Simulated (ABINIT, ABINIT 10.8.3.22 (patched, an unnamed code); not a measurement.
# LiH (Fm-3m): G0W0 with ABINIT, start to end

How does a plane-wave GW calculation on LiH (Fm-3m) run from the first input to the gap?

Program: ABINIT 10.8.3.22 (patched build). Level of theory: PBE and many-body steps on it, plane waves. Results are calculated unless marked as measured.

The database entry behind the starting cell differs from later determinations by our own check (the deuteride, about 0.2 % short), so it need not match the best structure at ambient conditions.

### 1. Set-up

Symmetry: Fm-3m, No. 225, cubic system. Conventional cell: a = 4.074 Å, b = 4.074 Å, c = 4.074 Å, α = 90.00°, β = 90.00°, γ = 90.00°. Nearest to Li lie 6 H at 2.04 Å. Nearest to H lie 6 Li at 2.04 Å. Farther neighbours are not listed.

The cell and positions come from the Crystallography Open Database and are kept as given unless a step says otherwise.

### 2. Ground state

This step: ABINIT 10.8.3.22 (patched build); DFT, PBE, plane waves, norm-conserving pseudopotentials.

The ground-state density comes first.

run.abi reads:

```
acell 3*1.0 Angstrom
rprim 
  0.000000000000 2.036750000000 2.036750000000
  2.036750000000 -0.000000000000 2.036750000000
  2.036750000000 2.036750000000 -0.000000000000
ntypat 2
znucl 3 1
natom 2
typat 1 2
xred 
  0.000000000000 0.000000000000 0.000000000000
  0.500000000000 0.500000000000 0.500000000000
pp_dirpath "pseudos"
pseudos "Li.upf, H.upf"
ecut 33
ngkpt 8 8 8
nshiftk 1
shiftk 0 0 0
kptopt 1
chksymbreak 0
nband 7
occopt 1
tolvrs 1e-10
nstep 60
prtwf 0
optforces 0
optstress 0
indata_prefix "in"
outdata_prefix "out"
tmpdata_prefix "tmp"
```

Command:

```bash
$ abinit run.abi > log
```

Numbers of over 12 decimals in the logs are rounded to 6 here.

The program printed:

```text
.Version 10.8.3.22 of ABINIT. v10.8.2 released Aug 2026.

 Symmetries : space group Fm -3 m (#225); Bravais cF (face-center cubic)
================================================================================
 Values of the parameters that define the memory need of the present run
     intxc =       0    ionmov =       0      iscf =       7    lmnmax =       4
     lnmax =       4     mgfft =      30  mpssoang =       2    mqgrid =    3001
     natom =       2  nloc_mem =       1    nspden =       1   nspinor =       1
    nsppol =       1      nsym =      48    n1xccc =       0    ntypat =       2
    occopt =       1   xclevel =       2
-    mband =           7        mffmem =           1         mkmem =          29
       mpw =        1042          nfft =       27000          nkpt =          29
================================================================================
  Rough estimation (10% accuracy) of disk space for files :
================================================================================

--------------------------------------------------------------------------------
------------- Echo of variables that govern the present computation ------------
--------------------------------------------------------------------------------
 -outvars: echo values of preprocessed input variables --------
            acell      1.8897261259E+00  1.8897261259E+00  1.8897261259E+00 Bohr

      chksymbreak           0
             ecut      3.30000000E+01 Hartree
-          fftalg         112

              ixc     -101130
              kpt      0.00000000E+00  0.00000000E+00  0.00000000E+00
                       1.25000000E-01  0.00000000E+00  0.00000000E+00
                       2.50000000E-01  0.00000000E+00  0.00000000E+00
                       3.75000000E-01  0.00000000E+00  0.00000000E+00
                       5.00000000E-01  0.00000000E+00  0.00000000E+00
                       1.25000000E-01  1.25000000E-01  0.00000000E+00
                       2.50000000E-01  1.25000000E-01  0.00000000E+00
                       3.75000000E-01  1.25000000E-01  0.00000000E+00
                       5.00000000E-01  1.25000000E-01  0.00000000E+00
   [... 18 further rows ...]
                      -3.75000000E-01  5.00000000E-01  1.25000000E-01
                      -2.50000000E-01  5.00000000E-01  2.50000000E-01
         kptrlatt        8    0    0      0    8    0      0    0    8
          kptrlen      4.35453291E+01
P           mkmem          29
            natom           2
            nband           7
            ngfft          30      30      30
             nkpt          29
            nstep          60
             nsym          48
           ntypat           2
              occ      2.000000  2.000000  0.000000  0.000000  0.000000  0.000000
                       0.000000
        optforces           0
        optstress           0
            prtwf           0
            rprim      0.0000000000E+00  2.0367500000E+00  2.0367500000E+00
[...]
spgroup         225

           tolvrs      1.00000000E-10

             xred      0.0000000000E+00  0.0000000000E+00  0.0000000000E+00
[...]
znucl        3.00000    1.00000

================================================================================

 chkinp: Checking input parameters for consistency.

================================================================================
== DATASET  1 ==================================================================
-   mpi_nproc: 1, omp_nthreads: -1 (-1 if OMP is not activated)

--- !DatasetInfo
iteration_state: {dtset: 1, }
dimensions: {natom: 2, nkpt: 29, mband: 7, nsppol: 1, nspinor: 1, nspden: 1, mpw: 1042, }
cutoff_energies: {ecut:  33.0, pawecutdg:  -1.0, }
electrons: {nelect:   4.00000000E+00, charge:   0.00000000E+00, occopt:   1.00000000E+00, tsmear:   1.00000000E-02, }

 Real(R)+Recip(G) space primitive vectors, cartesian coordinates (Bohr,Bohr^-1):
 R(1)=  0.0000000  3.8488997  3.8488997  G(1)= -0.1299073  0.1299073  0.1299073
 R(2)=  3.8488997  0.0000000  3.8488997  G(2)=  0.1299073 -0.1299073  0.1299073
 R(3)=  3.8488997  3.8488997  0.0000000  G(3)=  0.1299073  0.1299073 -0.1299073
 Unit cell volume ucvol=  1.1403542E+02 bohr^3
 Angles (23,13,12)=  6.00000000E+01  6.00000000E+01  6.00000000E+01 degrees

 getcut: wavevector=  0.0000  0.0000  0.0000  ngfft=  30  30  30
         ecut(hartree)=     33.000   => boxcut(ratio)=   2.13368

--- Pseudopotential description ------------------------------------------------
- Li Generated using ONCVPSP code by D. R. Hamann
-  3.00000   3.00000  171031                  znucl, zion, pspdat
12 -101130 1 -1 1944                          pspcod,pspxc,lmax,lloc,mmax
     nproj     2     2
  pspatm : epsatm=    2.74360059
         --- l  ekb(1:nproj) -->
[...]
pspatm: atomic psp has been read  and splines computed

- H Generated using ONCVPSP code by D. R. Hamann
-  1.00000   1.00000  171031                  znucl, zion, pspdat
12 -101130 1 -1 1166                          pspcod,pspxc,lmax,lloc,mmax
     nproj     2     1
  pspatm : epsatm=    0.36186929
         --- l  ekb(1:nproj) -->
             0   -1.701123   -0.534484
             1   -0.503321
 pspatm: atomic psp has been read  and splines computed

   1.24218795E+01                                ecore*ucvol(ha*bohr**3)
--------------------------------------------------------------------------------

_setup2: Arith. and geom. avg. npw (full set) are    1032.553    1032.522

================================================================================

--- !BeginCycle
iteration_state: {dtset: 1, }
solver: {iscf: 7, nstep: 60, nline: 4, wfoptalg: 0, }
tolerances: {tolvrs: 1.00E-10, }

     iter   Etot(hartree)      deltaE(h)  residm     vres2
 ETOT  1  -7.811692    -7.812E+00 6.179E-02 2.587E+01
 ETOT  2  -7.817687    -5.995E-03 2.470E-04 4.040E-01
 ETOT  3  -7.817700    -1.248E-05 1.186E-04 6.596E-03
 ETOT  4  -7.817700    -1.199E-07 2.107E-04 1.152E-04
 ETOT  5  -7.817700    -3.355E-09 9.743E-05 1.581E-07
 ETOT  6  -7.817700    -7.567E-12 9.509E-05 2.306E-09
 ETOT  7  -7.817700     3.908E-14 3.678E-05 2.465E-11

 At SCF step    7       vres2   =  2.47E-11 < tolvrs=  1.00E-10 =>converged.

--- !ResultsGS
iteration_state: {dtset: 1, }
comment   : Summary of ground state results
lattice_vectors:
- [  0.0000000,   3.8488997,   3.8488997, ]
- [  3.8488997,  -0.0000000,   3.8488997, ]
- [  3.8488997,   3.8488997,  -0.0000000, ]
lattice_lengths: [   5.44317,    5.44317,    5.44317, ]
lattice_angles: [ 60.000,  60.000,  60.000, ] # degrees, (23, 13, 12)
lattice_volume:   1.1403542E+02
convergence: {deltae:  3.908E-14, res2:  2.465E-11, residm:  3.678E-05, diffor:  0.000E+00, }
etotal    :  -7.81769999E+00
entropy   :   0.00000000E+00
fermie    :  -1.27892219E-02
cartesian_stress_tensor: null
pressure_GPa: null
xred      :
- [  0.0000E+00,   0.0000E+00,   0.0000E+00, Li]
- [  5.0000E-01,   5.0000E-01,   5.0000E-01,  H]
cartesian_forces: null
force_length_stats: {min: null, max: null, mean: null, }

 Integrated electronic density in atomic spheres:
 ------------------------------------------------
 Atom  Sphere_radius  Integrated_density
    1        2.00000          2.24993717
    2        2.00000          1.27207296
================================================================================

 ----iterations are completed or convergence reached----

 Mean square residual over all n,k,spin=   27.132E-08; max=  36.778E-06
 reduced coordinates (array xred) for    2 atoms
       0.000000000000      0.000000000000      0.000000000000
       0.500000000000      0.500000000000      0.500000000000
 rms dE/dt=  0.0000E+00; max dE/dt=  0.0000E+00; dE/dt below (all hartree)
    1       0.000000000000      0.000000000000      0.000000000000
    2       0.000000000000      0.000000000000      0.000000000000

 cartesian coordinates (angstrom) at end:
    1      0.000000     0.000000     0.000000
    2      2.036750     2.036750     2.036750
 length scales=  1.889726125908  1.889726125908  1.889726125908 bohr
              =  1.000000000000  1.000000000000  1.000000000000 angstroms
 prteigrs : about to open file out_EIG
 Fermi (or HOMO) energy (hartree) =  -0.01279   Average Vxc (hartree)=  -0.30380
 Eigenvalues (hartree) for nkpt=  29  k points:
 kpt#   1, nband=  7, wtk=  0.00195, kpt=  0.0000  0.0000  0.0000 (reduced coord)
  -1.64081   -0.20586    0.55593    0.62682    0.62682    0.62682    0.79790
 prteigrs : prtvol=0 or 1, do not print more k-points.

--- !EnergyTerms
iteration_state     : {dtset: 1, }
comment             : Components of total free energy in Hartree
kinetic             :  5.77687050537613E+00
hartree             :  1.64440145734384E+00
xc                  : -2.05284246565357E+00
Ewald energy        : -3.40272690322020E+00
psp_core            :  1.08930009251063E-01
local_psp           : -5.17068083719169E+00
non_local_psp       : -4.72165175675943E+00
total_energy        : -7.81769999085387E+00
total_energy_eV     : -2.12730454006327E+02
band_energy         : -3.46840377958181E+00

== END DATASET(S) ==============================================================
================================================================================

 -outvars: echo values of variables after computation  --------
           etotal     -7.8176999909E+00
            nband           7
             nkpt          29
          spgroup         225
 [... the other variables as echoed above ...]

 Calculation completed.
```

Run time: 3.5 s. Hardware: 1 MPI rank of Arm Neoverse V2, shared host; peak memory 0.06 GiB.

This step gave:

```yaml
total_energy: -212.7305 eV
gap: 3.022 eV
k_of_the_valence_top: 0.5, 0.5, 0
k_of_the_conduction_bottom: 0.5, 0.5, 0
least_direct_gap: 3.022 eV
```

The gap is direct, at (0.500, 0.500, 0.000).

### 3. Bands along the symmetry lines

Levels along a band path, at the cheap level, show where the edges lie and whether the meshes to come will hold them.

run.abi reads:

```
acell 3*1.0 Angstrom
rprim 
  0.000000000000 2.036750000000 2.036750000000
  2.036750000000 -0.000000000000 2.036750000000
  2.036750000000 2.036750000000 -0.000000000000
ntypat 2
znucl 3 1
natom 2
typat 1 2
xred 
  0.000000000000 0.000000000000 0.000000000000
  0.500000000000 0.500000000000 0.500000000000
pp_dirpath "pseudos"
pseudos "Li.upf, H.upf"
ecut 33
iscf -2
irdden 1
kptopt 0
nkpt 50
kpt 
  0.00000000 0.00000000 0.00000000
  0.06250000 0.00000000 0.06250000
  0.12500000 0.00000000 0.12500000
  0.18750000 0.00000000 0.18750000
  0.25000000 0.00000000 0.25000000
  0.31250000 0.00000000 0.31250000
  0.37500000 0.00000000 0.37500000
  0.43750000 0.00000000 0.43750000
  0.50000000 0.00000000 0.50000000
  0.51562500 0.03125000 0.51562500
  0.53125000 0.06250000 0.53125000
  0.54687500 0.09375000 0.54687500
  0.56250000 0.12500000 0.56250000
  0.57812500 0.15625000 0.57812500
  0.59375000 0.18750000 0.59375000
  0.60937500 0.21875000 0.60937500
  0.62500000 0.25000000 0.62500000
  0.37500000 0.37500000 0.75000000
  0.32812500 0.32812500 0.65625000
  0.28125000 0.28125000 0.56250000
  0.23437500 0.23437500 0.46875000
  0.18750000 0.18750000 0.37500000
  0.14062500 0.14062500 0.28125000
  0.09375000 0.09375000 0.18750000
  0.04687500 0.04687500 0.09375000
  0.00000000 0.00000000 0.00000000
  0.06250000 0.06250000 0.06250000
  0.12500000 0.12500000 0.12500000
  0.18750000 0.18750000 0.18750000
  0.25000000 0.25000000 0.25000000
  0.31250000 0.31250000 0.31250000
  0.37500000 0.37500000 0.37500000
  0.43750000 0.43750000 0.43750000
  0.50000000 0.50000000 0.50000000
  0.50000000 0.46875000 0.53125000
  0.50000000 0.43750000 0.56250000
  0.50000000 0.40625000 0.59375000
  0.50000000 0.37500000 0.62500000
  0.50000000 0.34375000 0.65625000
  0.50000000 0.31250000 0.68750000
  0.50000000 0.28125000 0.71875000
  0.50000000 0.25000000 0.75000000
  0.50000000 0.21875000 0.71875000
  0.50000000 0.18750000 0.68750000
  0.50000000 0.15625000 0.65625000
  0.50000000 0.12500000 0.62500000
  0.50000000 0.09375000 0.59375000
  0.50000000 0.06250000 0.56250000
  0.50000000 0.03125000 0.53125000
  0.50000000 0.00000000 0.50000000
istwfk *1
nband 9
nbdbuf 2
tolwfr 1e-08
nstep 40
prtwf 0
prtvol 0
indata_prefix "in"
outdata_prefix "out"
tmpdata_prefix "tmp"
```

Command:

```bash
$ abinit run.abi > log
```

The program printed:

```text
.Version 10.8.3.22 of ABINIT. v10.8.2 released Aug 2026.

 Symmetries : space group Fm -3 m (#225); Bravais cF (face-center cubic)
[... echo of the input left out ...]
== DATASET  1 ==================================================================
-   mpi_nproc: 1, omp_nthreads: -1 (-1 if OMP is not activated)

--- !DatasetInfo
iteration_state: {dtset: 1, }
dimensions: {natom: 2, nkpt: 50, mband: 9, nsppol: 1, nspinor: 1, nspden: 1, mpw: 1056, }
cutoff_energies: {ecut:  33.0, pawecutdg:  -1.0, }
electrons: {nelect:   4.00000000E+00, charge:   0.00000000E+00, occopt:   1.00000000E+00, tsmear:   1.00000000E-02, }

 Real(R)+Recip(G) space primitive vectors, cartesian coordinates (Bohr,Bohr^-1):
 R(1)=  0.0000000  3.8488997  3.8488997  G(1)= -0.1299073  0.1299073  0.1299073
 R(2)=  3.8488997  0.0000000  3.8488997  G(2)=  0.1299073 -0.1299073  0.1299073
 R(3)=  3.8488997  3.8488997  0.0000000  G(3)=  0.1299073  0.1299073 -0.1299073
 Unit cell volume ucvol=  1.1403542E+02 bohr^3
 Angles (23,13,12)=  6.00000000E+01  6.00000000E+01  6.00000000E+01 degrees

 getcut: wavevector=  0.0000  0.0000  0.0000  ngfft=  30  30  30
         ecut(hartree)=     33.000   => boxcut(ratio)=   2.13368

--- Pseudopotential description ------------------------------------------------
- Li Generated using ONCVPSP code by D. R. Hamann
-  3.00000   3.00000  171031                  znucl, zion, pspdat
12 -101130 1 -1 1944                          pspcod,pspxc,lmax,lloc,mmax
     nproj     2     2
  pspatm : epsatm=    2.74360059
         --- l  ekb(1:nproj) -->
             0   -4.951544   -1.544797
             1   -2.250661   -0.474685
 pspatm: atomic psp has been read  and splines computed

- H Generated using ONCVPSP code by D. R. Hamann
-  1.00000   1.00000  171031                  znucl, zion, pspdat
12 -101130 1 -1 1166                          pspcod,pspxc,lmax,lloc,mmax
     nproj     2     1
  pspatm : epsatm=    0.36186929
         --- l  ekb(1:nproj) -->
             0   -1.701123   -0.534484
             1   -0.503321
 pspatm: atomic psp has been read  and splines computed

--------------------------------------------------------------------------------

================================================================================
 prteigrs : about to open file out_EIG
 Non-SCF case, kpt    1 (  0.00000  0.00000  0.00000), residuals and eigenvalues=
  1.04E-09  5.73E-09  1.06E-09  9.15E-09  1.08E-09  6.52E-09  3.73E-09  6.83E-07
  9.41E-08
 -1.6408E+00 -2.0586E-01  5.5593E-01  6.2682E-01  6.2682E-01  6.2682E-01
[...]
Non-SCF case, kpt    2 (  0.06250  0.00000  0.06250), residuals and eigenvalues=
  4.88E-09  5.09E-09  3.30E-09  6.01E-10  5.35E-10  9.11E-10  8.80E-09  1.05E-07
  1.20E-07
 -1.6407E+00 -2.0249E-01  5.3564E-01  5.9928E-01  5.9928E-01  6.4245E-01
[...]
Non-SCF case, kpt    3 (  0.12500  0.00000  0.12500), residuals and eigenvalues=
  3.91E-09  2.31E-09  2.95E-09  8.49E-10  2.84E-09  5.00E-09  1.54E-09  2.70E-06
  8.58E-09
 -1.6405E+00 -1.9235E-01  4.9312E-01  5.4826E-01  5.4826E-01  6.5630E-01
[...]
Non-SCF case, kpt   49 (  0.50000  0.03125  0.53125), residuals and eigenvalues=
[...]
-1.6390E+00 -1.3086E-02  9.9547E-02  3.6416E-01  3.7742E-01  5.0546E-01
[...]
Non-SCF case, kpt   50 (  0.50000  0.00000  0.50000), residuals and eigenvalues=
[...]
-1.6390E+00 -1.2789E-02  9.8269E-02  3.7629E-01  3.7629E-01  4.9077E-01
[...]
--- !ResultsGS
iteration_state: {dtset: 1, }
comment   : Summary of ground state results
lattice_vectors:
- [  0.0000000,   3.8488997,   3.8488997, ]
- [  3.8488997,  -0.0000000,   3.8488997, ]
- [  3.8488997,   3.8488997,  -0.0000000, ]
lattice_lengths: [   5.44317,    5.44317,    5.44317, ]
lattice_angles: [ 60.000,  60.000,  60.000, ] # degrees, (23, 13, 12)
lattice_volume:   1.1403542E+02
convergence: {deltae:  0.000E+00, res2:  0.000E+00, residm:  9.990E-09, diffor:  0.000E+00, }
etotal    :  -7.81769999E+00
entropy   :   0.00000000E+00
fermie    :  -1.27892219E-02
cartesian_stress_tensor: null
pressure_GPa: null
xred      :
- [  0.0000E+00,   0.0000E+00,   0.0000E+00, Li]
- [  5.0000E-01,   5.0000E-01,   5.0000E-01,  H]
cartesian_forces: null
force_length_stats: {min: null, max: null, mean: null, }

 Integrated electronic density in atomic spheres:
 ------------------------------------------------
 Atom  Sphere_radius  Integrated_density
[...]
================================================================================

 ----iterations are completed or convergence reached----

 Mean square residual over all n,k,spin=   29.651E-10; max=  99.900E-10
 reduced coordinates (array xred) for    2 atoms
       0.000000000000      0.000000000000      0.000000000000
       0.500000000000      0.500000000000      0.500000000000

 cartesian coordinates (angstrom) at end:
    1      0.000000     0.000000     0.000000
    2      2.036750     2.036750     2.036750
 length scales=  1.889726125908  1.889726125908  1.889726125908 bohr
              =  1.000000000000  1.000000000000  1.000000000000 angstroms
 prteigrs : about to open file out_EIG
 Eigenvalues (hartree) for nkpt=  50  k points:
 kpt#   1, nband=  9, wtk=  1.00000, kpt=  0.0000  0.0000  0.0000 (reduced coord)
[...]
kpt#   2, nband=  9, wtk=  1.00000, kpt=  0.0625  0.0000  0.0625 (reduced coord)
[...]
kpt#   3, nband=  9, wtk=  1.00000, kpt=  0.1250  0.0000  0.1250 (reduced coord)
[...]
kpt#  49, nband=  9, wtk=  1.00000, kpt=  0.5000  0.0313  0.5313 (reduced coord)
  -1.63896   -0.01309    0.09955    0.36416    0.37742    0.50546    0.59859    1.20315
   1.22809
 kpt#  50, nband=  9, wtk=  1.00000, kpt=  0.5000  0.0000  0.5000 (reduced coord)
  -1.63897   -0.01279    0.09827    0.37629    0.37629    0.49077    0.59808    1.22697
   1.22753

== END DATASET(S) ==============================================================
================================================================================

 -outvars: echo values of variables after computation  --------
            nband           9
             nkpt          50
          spgroup         225
 [... the other variables as echoed above ...]

 Calculation completed.
```

Wall time 3.4 s (1 MPI rank); peak memory 0.06 GiB.

Numbers from this step:

```yaml
gap: 3.022 eV
k_of_the_valence_top: 0.5, 0, 0.5
k_of_the_conduction_bottom: 0.5, 0, 0.5
least_direct_gap: 3.022 eV
```

The gap is 3.022 eV, as in the run before at this level.

Electronic bands along the path, in eV, zero at the top of the highest filled band; v1 is the highest filled band, c1 the lowest empty one:

```csv
point,v2,v1,c1,c2,c3,c4
Γ,-44.30,-5.25,15.48,17.40,17.40,17.40
halfway,-44.28,-3.75,10.13,12.73,12.73,15.96
X,-44.25,0.00,3.02,10.59,10.59,13.70
halfway,-44.25,-0.08,3.30,8.96,10.86,15.50
U,-44.25,-0.47,4.13,7.41,11.68,15.68
jump to K,-44.25,-0.47,4.13,7.41,11.68,15.68
halfway,-44.27,-3.67,9.75,9.89,15.65,16.99
Γ,-44.30,-5.25,15.48,17.40,17.40,17.40
halfway,-44.28,-4.21,9.46,14.60,16.21,16.21
L,-44.26,-2.49,4.80,13.25,16.07,16.07
halfway,-44.26,-1.61,5.00,8.66,12.93,15.97
W,-44.25,-0.20,5.24,5.24,11.40,17.12
halfway,-44.25,-0.10,3.58,7.93,10.99,16.83
X,-44.25,0.00,3.02,10.59,10.59,13.70
```

The electronic bands as a text plot (rows in eV, shown from -8.0 to 9.0 only):

```
    8.7 |              ++     ++                      +       +
    8.0 |       ++       +    ++             ++              +
    7.2 |                 ++++                         +
    6.5 |                   ++                 +        +   +
    5.8 |         +                                      + +
    5.1 |                  +                    +++++++++++
    4.4 |                 +                                ++
    3.7 |          ++   ++                                   +
    3.0 |            +++                                      +++
    2.3 |
    1.6 |
    0.9 |
    0.2 |            ****                                  ******
   -0.6 |          **    **                             ***
   -1.3 |                  *                          **
   -2.0 |         *         **                      **
   -2.7 |       **            **                ****
   -3.4 |                       *            ***
   -4.1 |    ***                 **         *
   -4.8 | ***                      ***   ***
   -5.5 |*                            ***
   -6.2 |
   -6.9 |
   -7.6 |
         Γ           X  U|K            Γ         L        W     X
```

(Continued in part 2 of 2.)

[Paths, hosts, dates, memory and timing lines, banners, echoed tables and standing remarks are left out of the program output.]

[Logs are printed without paths, hosts, clocks, repeated set-up lines and the standing remarks that a program may print on its own settings, such as how far it seeks lower states.]

[Runs of the session that timed out or met a known fault of the program may be left out.]

[Hosts, paths, dates, database ids (printed as entryN), source tags and the programs' standing remarks are cut or masked in the printed files.]

[G0W0 gaps are taken among the corrected bands and points alone; a level outside them can change the order at an edge.]

[Where the unnamed code stands beside ABINIT at settings called matched, ABINIT's density can come from a denser mesh and the files from another edition; pairs whose starting gaps differed by over 0.03 eV were left out, so agreement reads better than it is.]
